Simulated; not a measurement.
# AlClO (Pmmn):H_i (+1), local modes and isotope shifts

Which modes are local to H_i in AlClO (Pmmn), and how do they shift with mass?

Calculated with an electronic-structure code; plane-wave PAW DFT, PBEsol; finite-displacement force constants among the atoms nearest to a defect, the others at rest.

## (1) Set-up

The cell holds 49 atoms: 16 Al, 16 Cl, 16 O and 1 H. Cell: a = 9.610 Å, b = 9.610 Å, c = 8.287 Å, α = 90.0°, β = 90.0°, γ = 81.6°. It derives from AlClO (space group Pmmn). Nearest the centre at fractional (0.571, 0.429, 0.566): Cl41 at 1.29 Å, H49 at 2.17 Å, Cl30 at 2.50 Å, Al25 at 2.91 Å, Cl44 at 2.92 Å, Cl31 at 2.96 Å, Cl42 at 3.60 Å, O46 at 3.72 Å. The cell carries charge +1.

The cell's shortest repeat is 8.3 Å.

## (2) Vibrational modes, charge +1

Forces under small displacements give the force constants. A mode that lives on the defect needs only the atoms around it, at up to six displacements each.

The 5 atoms nearest to the defect's light atom are displaced in turn, the others stay at rest.

Contents of phon.qp1/input.yaml:

```yaml
crystal:
  lattice:
    - [6.27770245, 7.27573412, 0.0]
    - [-6.27770245, 7.27573412, 0.0]
    - [0.0, 0.0, 8.28747699]
  atoms:
    - { symbol: Al, position: [0.12477195399, 0.36944131936, 0.89728744536] }
    - { symbol: Al, position: [0.37297670252, 0.1212271765, 0.89727958346] }
    - { symbol: Al, position: [0.1238312296, 0.12029315728, 0.09773257719] }
    - { symbol: Al, position: [0.37372168334, 0.37018364822, 0.0955531596] }
    - { symbol: Cl, position: [-0.00300739482, -0.00656685113, 0.69389841875] }
    - { symbol: Cl, position: [0.25095916287, 0.24740729724, 0.69368128578] }
    - { symbol: Cl, position: [-0.00032162203, 0.24467729746, 0.30137257218] }
    - { symbol: Cl, position: [0.24820563489, -0.00385452213, 0.30137125691] }
    - { symbol: O, position: [-0.0010384237, 0.24504614528, 0.95075279331] }
    - { symbol: O, position: [0.24857735559, -0.0045744462, 0.95074709475] }
    - { symbol: O, position: [-0.00145664096, -0.00498826366, 0.04356591034] }
    - { symbol: O, position: [0.24901826529, 0.24548134961, 0.04315093409] }
    - { symbol: Al, position: [0.1225565459, 0.8712070984, 0.89762943351] }
    - { symbol: Al, position: [0.36895579145, 0.62566362549, 0.90494812859] }
    - { symbol: Al, position: [0.12346926192, 0.62032930162, 0.10008451295] }
    - { symbol: Al, position: [0.3708522195, 0.87337032868, 0.10026153224] }
    - { symbol: Cl, position: [-0.00166900015, 0.49739835706, 0.69660225945] }
    - { symbol: Cl, position: [0.2492171638, 0.74266104941, 0.6970060601] }
    - { symbol: Cl, position: [-0.00351953403, 0.74433497183, 0.29910386004] }
    - { symbol: Cl, position: [0.25111608296, 0.49605897964, 0.29862532303] }
    - { symbol: O, position: [-0.00230302905, 0.74501224324, 0.94904108546] }
    - { symbol: O, position: [0.24980300313, 0.49556115961, 0.9487757089] }
    - { symbol: O, position: [0.0002302361, 0.49419808124, 0.04625427127] }
    - { symbol: O, position: [0.24712509517, 0.74646542075, 0.04674256531] }
    - { symbol: Al, position: [0.62919433352, 0.36542479955, 0.90493963666] }
    - { symbol: Al, position: [0.8747427056, 0.11901950799, 0.89763261529] }
    - { symbol: Al, position: [0.62385898743, 0.11992874397, 0.10007190697] }
    - { symbol: Al, position: [0.87691017699, 0.36731500168, 0.10026056102] }
    - { symbol: Cl, position: [0.50094144755, -0.00522475953, 0.69658620108] }
    - { symbol: Cl, position: [0.74620417969, 0.24569366025, 0.69703723674] }
    - { symbol: Cl, position: [0.49959175573, 0.24757473997, 0.29863983759] }
    - { symbol: Cl, position: [0.74786136419, -0.00705661781, 0.29909186527] }
    - { symbol: O, position: [0.49910302275, 0.24625545819, 0.94878001033] }
    - { symbol: O, position: [0.74854158156, -0.00583686058, 0.94903738685] }
    - { symbol: O, position: [0.49772753236, -0.00331401048, 0.04624579976] }
    - { symbol: O, position: [0.75000374036, 0.24358517507, 0.04673747135] }
    - { symbol: Al, position: [0.61900086892, 0.87439161987, 0.90377932396] }
    - { symbol: Al, position: [0.87793075026, 0.61547279953, 0.90378635497] }
    - { symbol: Al, position: [0.62382776984, 0.6202925413, 0.09611225411] }
    - { symbol: Al, position: [0.87368252415, 0.87015213927, 0.09606313879] }
    - { symbol: Cl, position: [0.51589086403, 0.51242032609, 0.67931586496] }
    - { symbol: Cl, position: [0.73280973356, 0.72931180717, 0.682637919] }
    - { symbol: Cl, position: [0.49911312088, 0.74464261875, 0.29820999512] }
    - { symbol: Cl, position: [0.7481848533, 0.4955679701, 0.29825334794] }
    - { symbol: O, position: [0.49728635212, 0.74662296775, 0.95040159203] }
    - { symbol: O, position: [0.75016212443, 0.49375171506, 0.95040795535] }
    - { symbol: O, position: [0.49927140958, 0.49573542021, 0.03612269993] }
    - { symbol: O, position: [0.74823633827, 0.74470673449, 0.03725038707] }
    - { symbol: H, position: [0.62176771211, 0.61828010921, 0.68009131119] }
  host:
    repeats: [2, 2, 1]
    atoms:
      - { symbol: Al, position: [0.25, 0.75, 0.90070797] }
      - { symbol: Al, position: [0.75, 0.25, 0.90070797] }
      # ... 10 more atoms of the perfect host
total_charge: 1
basis:
  ecutwfc: 420
  xc_grid: 2
hamiltonian:
  xc: pbesol
kpoints:
  mp_grid: { grid: [1, 1, 1] }
scf:
  occupations: { method: fermi_dirac, width: 0.01 }
  max_iter: 80
output: {}
checkpoint:
  read: "../qp1.relax_smeared.run"
  write: "../phon.qp1.run"
  compress: false
  write_wavefunctions: false
  write_every: 100000
phonons:
  supercell: [1, 1, 1]
  displaced_sites: [40, 41, 44, 45, 48]
```

Launch:

```
$ dft run input.yaml --threads 4 --pin off --max-ram 7536MiB --backend cpu --events-out ev --progress --plain --runs-dir out
```

Numbers of over 12 decimals in the logs are rounded to 6 here.

The log of the run:

```text
[... repeated set-up lines and file paths are left out, and long positions are rounded to six places ...]
Engine: dft, x86_64-unknown-linux-gnu
Pseudopotentials: kind: paw
Pseudopotential: Al, paw, valence charge 3, recommended cutoff 420 eV (normal), Al.paw
Pseudopotential: Cl, paw, valence charge 7, recommended cutoff 420 eV (normal), Cl.paw
Pseudopotential: O, paw, valence charge 6, recommended cutoff 420 eV (normal), O.paw
Pseudopotential: H, paw, valence charge 1, recommended cutoff 420 eV (normal), H.paw
Functional definition: PBEsol
  exchange = pbesol_x
  correlation = pbesol_c
Crystal: 49 atoms, lattice volume = 757.059 Å³
Basis set: ecut = 420 eV, 14763 PW (Γ), exchange–correlation on 144×144×120 points (8 copies of the dense FFT grid, shifted against one another)
Bands: 177, of which v1, the nominal top of the filled ones, is band 128 counted from 1 (127 counted from 0)
Symmetry: 1 space group operations
k-points: 1
Non-local potential: Al, projectors of the file, l = 0: 2, l = 1: 2, l = 2: 1
Non-local potential: Cl, projectors of the file, l = 0: 2, l = 1: 2, l = 2: 2
Non-local potential: O, projectors of the file, l = 0: 2, l = 1: 2, l = 2: 1
Non-local potential: H, projectors of the file, l = 0: 2, l = 1: 1
PAW form: soft (Blöchl's): semilocal exchange-correlation on the pseudo side does not see the compensation charge
PAW frozen core: Al, regenerated for the run's functional, and the local potential with it (the file was generated under x = pbe(κ = 0.804, μ = 0.219515), c = pbe(β = 0.066725))
PAW frozen core: Cl, regenerated for the run's functional, and the local potential with it (the file was generated under x = pbe(κ = 0.804, μ = 0.219515), c = pbe(β = 0.066725))
PAW frozen core: O, regenerated for the run's functional, and the local potential with it (the file was generated under x = pbe(κ = 0.804, μ = 0.219515), c = pbe(β = 0.066725))
PAW one-centre angular grid: Al, 110 points (default); XC on 64 Gauss nodes
PAW one-centre angular grid: Cl, 110 points (default); XC on 64 Gauss nodes
PAW one-centre angular grid: O, 110 points (default); XC on 64 Gauss nodes
PAW one-centre angular grid: H, 110 points (default); XC on 64 Gauss nodes
Initial density: read from a saved state, or passed on in memory by an earlier SCF of this step, an earlier step, the calling program or the single point that the run made first
Initial wavefunctions: those read from a saved state, or passed on in memory by an earlier step or the calling program
Functional: x = pbesol(κ = 0.804, μ = 0.123457), c = pbesol(β = 0.046)
iter 1 solved again at ethr=1.89e-11 eV; its pass at ethr=3.10e-3 eV (dr2=4.85e-8 eV) is discarded
SCF iter   1: F=—  HF=-34433.647212 eV  |F-HF|=—  |Δ(HF+E_count)|=         —  Δρ=2.39e-6  dr2=4.83e-8  ethr=1.89e-11  ⟨swp⟩=2.0  Hψ=494  notcnv=0
preconditioner: auto → Resta (q_TF=auto, 2.277 Å⁻¹)  ε∞=3.2  [insulator: Δε(μ)=5.409 eV  Ē_g=14.462 eV  σ=0.010 eV  W_gap=1.00  n_scr=150 (ndim 8)  ℏωp=21.6 eV  f_vac=0.103  D(μ)=0.00/eV (n_scr^D=0)  ε∞_Penn≈3.2]
SCF iter   2: F=—  HF=-34433.647212 eV  |F-HF|=—  |Δ(HF+E_count)|=   5.95e-9  Δρ=1.27e-6  dr2=1.82e-8  ethr=1.89e-11  ⟨swp⟩=2.0  Hψ=248  notcnv=0
SCF iter   3: F=—  HF=-34433.647213 eV  |F-HF|=—  |Δ(HF+E_count)|=   8.18e-9  Δρ=9.21e-7  dr2=6.71e-9  ethr=7.13e-12  ⟨swp⟩=2.0  Hψ=274  notcnv=0
SCF iter   4: F=—  HF=-34433.647213 eV  |F-HF|=—  |Δ(HF+E_count)|=  8.15e-10  Δρ=1.54e-7  dr2=1.68e-10  ethr=2.62e-12  ⟨swp⟩=2.0  Hψ=292  notcnv=0
SCF iter   5: F=—  HF=-34433.647213 eV  |F-HF|=—  |Δ(HF+E_count)|=  1.60e-10  Δρ=1.20e-7  dr2=8.54e-11  ethr=1.00e-12  ⟨swp⟩=5.0  Hψ=581  notcnv=0
SCF iter   6: F=-34433.647213 eV  HF=-34433.647213 eV  |F-HF|=2.18e-11  |Δ(HF+E_count)|=  7.28e-12  Δρ=1.96e-8  dr2=4.18e-12  ethr=1.00e-12  ⟨swp⟩=4.0  Hψ=527  notcnv=0
SCF 1 converged in 6 iterations: F = -34433.647213 eV  dr2 = 4.18e-12
[...]
SCF 8 converged in 8 iterations: F = -34433.647200 eV  dr2 = 2.81e-12
[...]
SCF 9 converged in 5 iterations: F = -34433.647189 eV  dr2 = 1.26e-12
[...]
SCF 10 converged in 9 iterations: F = -34433.647194 eV  dr2 = 9.49e-13
[...]
SCF 11 converged in 5 iterations: F = -34433.647172 eV  dr2 = 1.34e-12
[...]
SCF 12 converged in 9 iterations: F = -34433.647210 eV  dr2 = 1.12e-12
[...]
SCF 13 converged in 5 iterations: F = -34433.647179 eV  dr2 = 1.35e-12
[...]
SCF 14 converged in 8 iterations: F = -34433.647205 eV  dr2 = 1.02e-12
[...]
SCF 27 converged in 5 iterations: F = -34433.647184 eV  dr2 = 2.02e-12
[...]
eigensolver tolerance schedule calibrated: the retry pair's looser diagonalisation under-reported the residual by θ = 0.62 (0.11/decade); [...]
[...]
SCF 28 converged in 8 iterations: F = -34433.647130 eV  dr2 = 4.84e-12
[...]
SCF 29 converged in 5 iterations: F = -34433.647124 eV  dr2 = 1.66e-12
[...]
SCF 30 converged in 9 iterations: F = -34433.647176 eV  dr2 = 1.84e-12
[...]
SCF 31 converged in 5 iterations: F = -34433.647182 eV  dr2 = 2.44e-12
SCF converged after 6 iterations
Free energy (F): -34433.647213 eV
Harris-Foulkes:  -34433.647213 eV  (|F-HF|=2.18e-11)
Internal energy: -34433.647213 eV  (E = F + TS)
E sigma→0 (E₀):  -34433.647213 eV
Fermi energy:    5.914438 eV
--- Per-component energies (eV) ---
  E_band       = -695.466396
  E_kinetic    = 5851.981921
  E_local      = -15779.972664  (includes V_loc(G=0)·N_el)
  E_nonlocal   = 1379.666514
  E_hartree    = 6196.528747
  E_xc         = -3523.103787
  E_vxc        = -3947.344652  (∫ρ·V_xc dr)
  E_paw        = -19987.665421  (= ΣΔE_a)
  E_vpaw       = -592.895483  (= ΣTr[D̂ρ^β])
  E_aug_tail   = 0.040455  (compensation charges beyond the density's cutoff)
  E_ewald      = -8573.248723
  E_core_change = 2.125745  (= ΣΔE_core)
  E_smearing   = -0.000000  (= −TS)
  E_closure    = -0.000000  (closes the sum)
  E_deformation_potential = 12.049911  (in the stress; not in F)
  Σ components = -34433.647213   (vs F -34433.647213, Δ=0.00e0)
--- Forces (eV/Å), atoms counted from 1 ---
  atom   1  Al     0.00162557    -0.00142003     0.00007739
  atom   2  Al    -0.00150572    -0.00100940     0.00003294
  [... 22 atoms left out ...]
  atom  25  Al    -0.00070232     0.00158992    -0.00128817
  [... 4 atoms left out ...]
  atom  30  Cl    -0.00083787    -0.00034845    -0.00217808
  atom  31  Cl     0.00333909     0.00023085    -0.00307155
  [... 1 atom left out ...]
  atom  33  O      0.00004107     0.00075125     0.00127674
  [... 7 atoms left out ...]
  atom  41  Cl     0.00212276     0.00441563     0.00619795
  atom  42  Cl     0.00164777    -0.00176312     0.00226321
  atom  43  Cl    -0.00192510     0.00011202    -0.00281627
  atom  44  Cl     0.00104819     0.00017303    -0.00624218
  [... 1 atom left out ...]
  atom  46  O     -0.00225841     0.00112789    -0.00112448
  [... 2 atoms left out ...]
  atom  49  H     -0.00004100    -0.00232177    -0.00163001
  max |Σ_I F_I| component: 5.77e-7 eV/Å
--- Band table (eV) ---
  k-point 0: bands = ["-15.8707", "-15.1407", "-15.1259", "-15.1135", [... 169 left out ...] "13.2247", "13.2429", "13.3289", "13.3804"]
--- Phonons: 30 displaced members + reference (amplitude 0.0025 Å, Σ member SCF iterations 202) ---
  symmetry images taken by strict's conditions (phonons.symmetry_images: auto; settled by no image being taken that strict refuses)
  force constants formed among 5 of 49 sites (Cl 40, Cl 41, O 44, O 45, H 48); the other 44 at rest. The modes move the named sites alone.
  the frequencies, the zero-point energy and the sums are of the block with the acoustic sum rule laid on its rows. Row sums over every site: 1.8e-4 eV/Å² at the most
  transpose residual: 2.8e-5 eV/Å²
  largest component of a force at the reference: 6.2e-3 eV/Å on a named site, 6.2e-3 eV/Å on a site at rest
  frequencies among the named sites at Γ of the cell (cm⁻¹): 98.22 162.04 192.07 203.41 204.44 314.19 406.73 429.89 430.15 453.13 676.93 681.32 813.25 846.86 986.34
  unstable modes among the named sites: 0
  frequencies as built, with no sum rule (cm⁻¹): 98.22 162.04 192.07 203.41 204.45 314.19 406.73 429.89 430.15 453.13 676.93 681.32 813.25 846.86 986.33
  zero-point energy: 0.427683 eV/cell   skipped modes (ω ≤ 0): 0
  not written: the harmonic force-constant file, the file of eigenvectors (these modes' are written with the force constants), the density of states and the dispersion, which are of every site
```

Run time: 57 s. Hardware: 4 threads of Intel Xeon Platinum 8375C at 2.90GHz (Ice Lake), shared host; peak memory 1.1 GiB.

Frequencies (cm⁻¹): 98, 162, 192, 203, 204, 314, 407, 430, 430, 453, 677, 681, 813, 847, 986.

The highest modes, neighbours within 0.3 cm⁻¹ together, with the atoms that hold the largest share of the mass-weighted motion:

```
mode (cm⁻¹)  modes   mostly on  share
        986      1         H49   0.95
        847      1         H49   0.98
        813      1         H49   0.98
        681      1   2 O atoms   0.98
        677      1   2 O atoms   1.00
        453      1   2 O atoms   1.00
        430      2   2 O atoms   0.99
        407      1   2 O atoms   0.99
        314      1  2 Cl atoms   0.98
        204      1  2 Cl atoms   1.00
        203      1  2 Cl atoms   0.98
```

Displacements in the mode at 986 cm⁻¹, the longest set to 1:

```
atom     x      y     z
 H49  0.00  -1.00  0.01
Cl41  0.00   0.02  0.01
 O45  0.00   0.03  0.00
 O46  0.00   0.03  0.00
```

The same force constants with one atom's mass changed (harmonic; one of equivalent atoms and modes; a selection: the three modes with most weight on each atom were tried, and rows pass where the shift fits the atom's share). 0.113 u is the muon, whose zero-point motion makes the harmonic value poor.

```
atom  mass (u)  new mass (u)  mode (cm⁻¹)  with the new mass (cm⁻¹)  old over new
Cl41    35.450        36.966          314                       311         1.010
Cl42    35.450        36.966          204                       201         1.015
Cl41    35.450        36.966          192                       189         1.017
Cl41    35.450        36.966          162                       160         1.014
Cl42    35.450        36.966           98                        97         1.010
 H49     1.008         0.113          847                      2508         0.338
 H49     1.008         0.113          813                      2407         0.338
 H49     1.008         2.014          986                       733         1.345
 H49     1.008         2.014          847                       605         1.401
 H49     1.008         2.014          813                       581         1.401
 H49     1.008         3.016          847                       500         1.692
 H49     1.008         3.016          813                       480         1.695
```

## (3) Summary of results

```
atoms displaced      : 5
highest modes        : 986, 847, 813, 681 cm⁻¹
highest mode lies on : H49, share 0.95
```

What this shows: The highest mode among the displaced atoms lies at 986 cm⁻¹, with a share of 0.95 on H49. More than 3 % above the host's highest zone-centre mode (784 cm⁻¹, from a linear-response run of the host's unit cell, which may be at another functional or a lower cutoff, so it is good to some per cent) lie 986 cm⁻¹ (H49), 847 cm⁻¹ (H49), 813 cm⁻¹ (H49). A mode above the host's spectrum can't spread into the crystal, and holding atoms can only lower the highest mode, so that one is local unless the host has higher modes off the zone centre. In the relaxed cell the nearest neighbours of H49 are Cl41 at 1.54 Å, Cl42 at 1.62 Å and O45 at 2.75 Å. Deuterium moves the 986 cm⁻¹ mode to 733 cm⁻¹, a ratio of 1.345 against √2 = 1.414 for a hydrogen on a fixed wall. The deuterium mode falls into the host's spectrum, where it can mix. Limits: harmonic modes at zero temperature, the far atoms held, one cell of 49 atoms sampled at the zone centre, and PBEsol's own bond lengths, which move frequencies by a few per cent.

[Logs are printed without paths, hosts, clocks, repeated set-up lines and the standing remarks that a program may print on its own settings, such as how far it seeks lower states.]

[Hosts, paths, dates, database ids (printed as entryN), source tags and the programs' standing remarks are cut or masked in the printed files.]

[For some hosts the program warned that the k-mesh of the response run may be too coarse for force constants and the static dielectric constant; such warnings are not shown here.]
